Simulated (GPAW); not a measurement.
# Energy-loss spectra of AlRu at finite momentum

Aim: the loss function of AlRu against energy and momentum transfer, as electron energy-loss or inelastic X-ray scattering sees it.

Method: DFT, PBE, plane-wave PAW (GPAW data sets), scalar-relativistic, RPA, finite momentum transfer, in GPAW 26.7.0.

## 1. The structure

Symmetry: Pm-3m, No. 221, cubic system. The conventional cell has a = 2.992 Å, b = 2.992 Å, c = 2.992 Å, α = 90.00°, β = 90.00°, γ = 90.00°. Nearest to Ru lie 8 Al at 2.59 Å. Nearest to Al lie 8 Ru at 2.59 Å. Farther neighbours are not listed.

Coordinates:

```xyz
2
Lattice="2.9916 0.0000 0.0000 0.0000 2.9916 0.0000 0.0000 0.0000 2.9916" Properties=species:S:1:pos:R:3 pbc="T T T"
Ru    1.4958    1.4958    1.4958
Al    0.0000    0.0000    0.0000
```

## 2. Bands for the response

At the fixed density, many empty bands are solved on the mesh of the response, since the spectrum sums over them.

This step: DFT, PBE, plane-wave PAW (GPAW data sets), scalar-relativistic, bands at fixed density (GPAW 26.7.0).

nscf.py reads:

```python
from ase.dft.bandgap import bandgap
from gpaw import GPAW, FermiDirac

calc = GPAW('gs.gpw').fixed_density(kpts={'size': (15, 15, 15), 'gamma': True}, nbands=38, convergence={'bands': 32},
                                    occupations=FermiDirac(0.05), txt='nscf.txt')
print('gap (eV)', bandgap(calc, output=None)[0])
print('direct gap (eV)', bandgap(calc, direct=True, output=None)[0])
print('top band over the Fermi level (eV)', min(calc.get_eigenvalues(kpt=k)[31] for k in range(len(calc.get_ibz_k_points()))) - calc.get_fermi_level())
calc.write('full.gpw', mode='all')
```

Launch:

```
$ OMP_NUM_THREADS=1 python nscf.py
```

Numbers of over 12 decimals in the logs are rounded to 6 here.

The log of the run:

```text
Diagonalizing LCAO Hamiltonian
Converting LCAO to pw mode
convergence criteria:
- Maximum integral of absolute [eigenst]ate change: 4e-08 eV^2 / valence electron
maximum number of iterations: 150

SCF iterations
|iter     |      energy | eigst |  dens |
|iter:   1||             | +3.35 |       |
|iter:   2||             | +1.51 |       |
|iter:   3||             | +0.14 |       |
[...]
|iter:   9||             | -6.03 |       |
|iter:  10||             | -6.80 |       |
|iter:  11||             | -7.46c|       |
SCF steps: 11
  __  _  _
 | _ |_)|_||  |
 |__||  | ||/\| - 26.7.0

Versions:
  Python: 3.12.14
  ASE:    3.29.0
  Numpy:  2.5.5
  Scipy:  1.18.1
  Libxc:  7.0.0

Input parameters:
  mode=PW(ecut=500.0),
  convergence={'bands': 32},
  gpts=array([16, 16, 16]),
  kpts=MonkhorstPack(size=(15, 15, 15), gamma=True),
  maxiter=150,
  nbands=38,
  occupations=Occupations(name='fermi-dirac', width=0.05, fixmagmom=False),
  parallel={},
  xc=XC(name='PBE')

--- standard output ---
gap (eV) 0.0
direct gap (eV) 0.0
top band over the Fermi level (eV) 37.694467
```

Run time: 39 s. Hardware: 1 thread of Arm Neoverse V2, shared host; peak memory 0.2 GiB.

## 3. Loss at finite momentum

The inverse dielectric function at finite momentum is what electrons and inelastic X-rays measure.

This step: DFT, PBE, plane-wave PAW (GPAW data sets), scalar-relativistic, RPA, finite momentum transfer (GPAW 26.7.0).

eels.py reads:

```python
import numpy as np
from gpaw.response.df import DielectricFunction

df = DielectricFunction('full.gpw', frequencies={'type': 'nonlinear', 'domega0': 0.03, 'omega2': 8},
                        ecut=50,
                        eta=0.15,
                        nbands=32,
                        txt='df.txt')
for i, q_c in enumerate([[0.0666666667, 0.0000000000, 0.0000000000], [0.1333333333, 0.0000000000, 0.0000000000], [0.2000000000, 0.0000000000, 0.0000000000], [0.2666666667, 0.0000000000, 0.0000000000], [0.3333333333, 0.0000000000, 0.0000000000], [0.4000000000, 0.0000000000, 0.0000000000]]):
    df.get_eels_spectrum(xc='RPA', q_c=np.array(q_c), filename=f'eels_{i}.csv')
```

Launch:

```
$ OMP_NUM_THREADS=1 python eels.py
```

The log of the run:

```text
Using integrator: PointIntegrator
NonLinearFrequencyDescriptor(from 0.000 to 116.147 eV, 553 points)
Nonperiodic BCs:  [False False False]
Using integrator: PointIntegrator
NonLinearFrequencyDescriptor(from 0.000 to 116.147 eV, 553 points)
Nonperiodic BCs:  [False False False]
Using integrator: PointIntegrator

Calculating chi0 body with:
    Ground state adapter containing:
    Number of spins: 1
    Number of kpoints: 3375
    Number of irreducible kpoints: 120
    Number of completely occupied states: 7
    Number of partially occupied states: 10

    Linear response parametrization:
    q_c: [0.0666666667, 0.0, 0.0]
    Number of frequency points: 553
    Planewave cutoff: 50.0
    Number of bands: 32
    Number of planewaves: 23
    Broadening (eta): 0.15

Integrating chi0 body.

Symmetries of q_c:
    Direct symmetries (Uq -> q): 8
    Indirect symmetries (TUq -> q): 0
In total 8 allowed symmetries.

540 groups of equivalent kpoints. 84.0% reduction.

Integral kind: spectral function
```

Wall time 48 s (1 thread); peak memory 0.24 GiB.

Read-outs, printed or worked out from the files:

* centre of weight of the strongest loss peak in the window: 23.30 eV

The momentum lies along (1.00, 0.00, 0.00); sum at mesh points, not converged in k. Table of loss function −Im 1/ε(q,E) by energy loss; read off at these points:

```
energy loss (eV)  q = 0.14 Å⁻¹  q = 0.28 Å⁻¹  q = 0.42 Å⁻¹  q = 0.56 Å⁻¹  q = 0.70 Å⁻¹  q = 0.84 Å⁻¹
             0.0             0             0             0             0             0             0
             2.0         0.122        0.0556        0.0435        0.0474        0.0411        0.0412
             4.0        0.0942        0.0969        0.0993        0.0792        0.0751        0.0707
             6.0         0.105         0.120         0.132         0.121         0.105        0.0923
             8.0         0.115         0.119         0.113         0.125         0.129         0.122
            10.0         0.132         0.128         0.124         0.121         0.104         0.120
            12.0         0.193         0.191         0.191         0.192         0.182         0.184
            14.0         0.345         0.353         0.346         0.352         0.368         0.364
            16.0         0.553         0.533         0.558         0.609         0.644         0.649
            18.0          1.06          1.06          1.09          1.03          1.03         0.977
            20.0          1.64          1.45          1.43          1.38          1.24          1.08
            22.0          2.39          2.20          1.99          1.60          1.40          1.26
            22.4          2.60          2.33          2.01          1.75          1.51          1.28
            22.9          2.58          2.58          2.16          1.86          1.60          1.34
            23.0          2.58          2.57          2.21          1.87          1.62          1.34
            24.0          2.17          2.04          2.00          1.83          1.66          1.56
            24.7          2.05          2.16          2.10          1.97          1.76          1.61
            26.0          1.88          1.76          1.78          1.71          1.58          1.39
            28.0          1.00          1.09          1.16          1.12          1.10          1.13
            30.0         0.796         0.775         0.789         0.824         0.840         0.824
            32.0         0.439         0.452         0.482         0.526         0.616         0.699
            34.0         0.381         0.404         0.422         0.466         0.520         0.560
            36.0         0.438         0.443         0.459         0.478         0.518         0.554
```

The loss function −Im 1/ε(q,E) (q = 0.14 Å⁻¹) has its highest peak at 22.4 eV.

## 4. Outcome

```json
{
 "centre of weight of the strongest loss peak in the window (loss at finite momentum, q = 0.14 per Å)": "23.3 eV"
}
```

In words: At q = 0.14 Å⁻¹ the loss function has distinct maxima near 5.3 eV, 20.0 eV and 22.4 eV. Loss at finite momentum: the centre of weight of the main loss peak, taken over the points above half height, moves from 23.3 eV at q = 0.14 Å⁻¹ to 23.5 eV at 0.42 Å⁻¹. Heights and fine structure depend on the k-mesh and the broadening typed. The window ends at 36 eV, and stronger loss can lie above it. 

[Machine, clock and banner lines and Python warnings are left out of the logs.]

[Logs are printed without paths, hosts, clocks, repeated set-up lines and the standing remarks that a program may print on its own settings, such as how far it seeks lower states.]

[Hosts, paths, dates, database ids (printed as entryN), source tags and the programs' standing remarks are cut or masked in the printed files.]
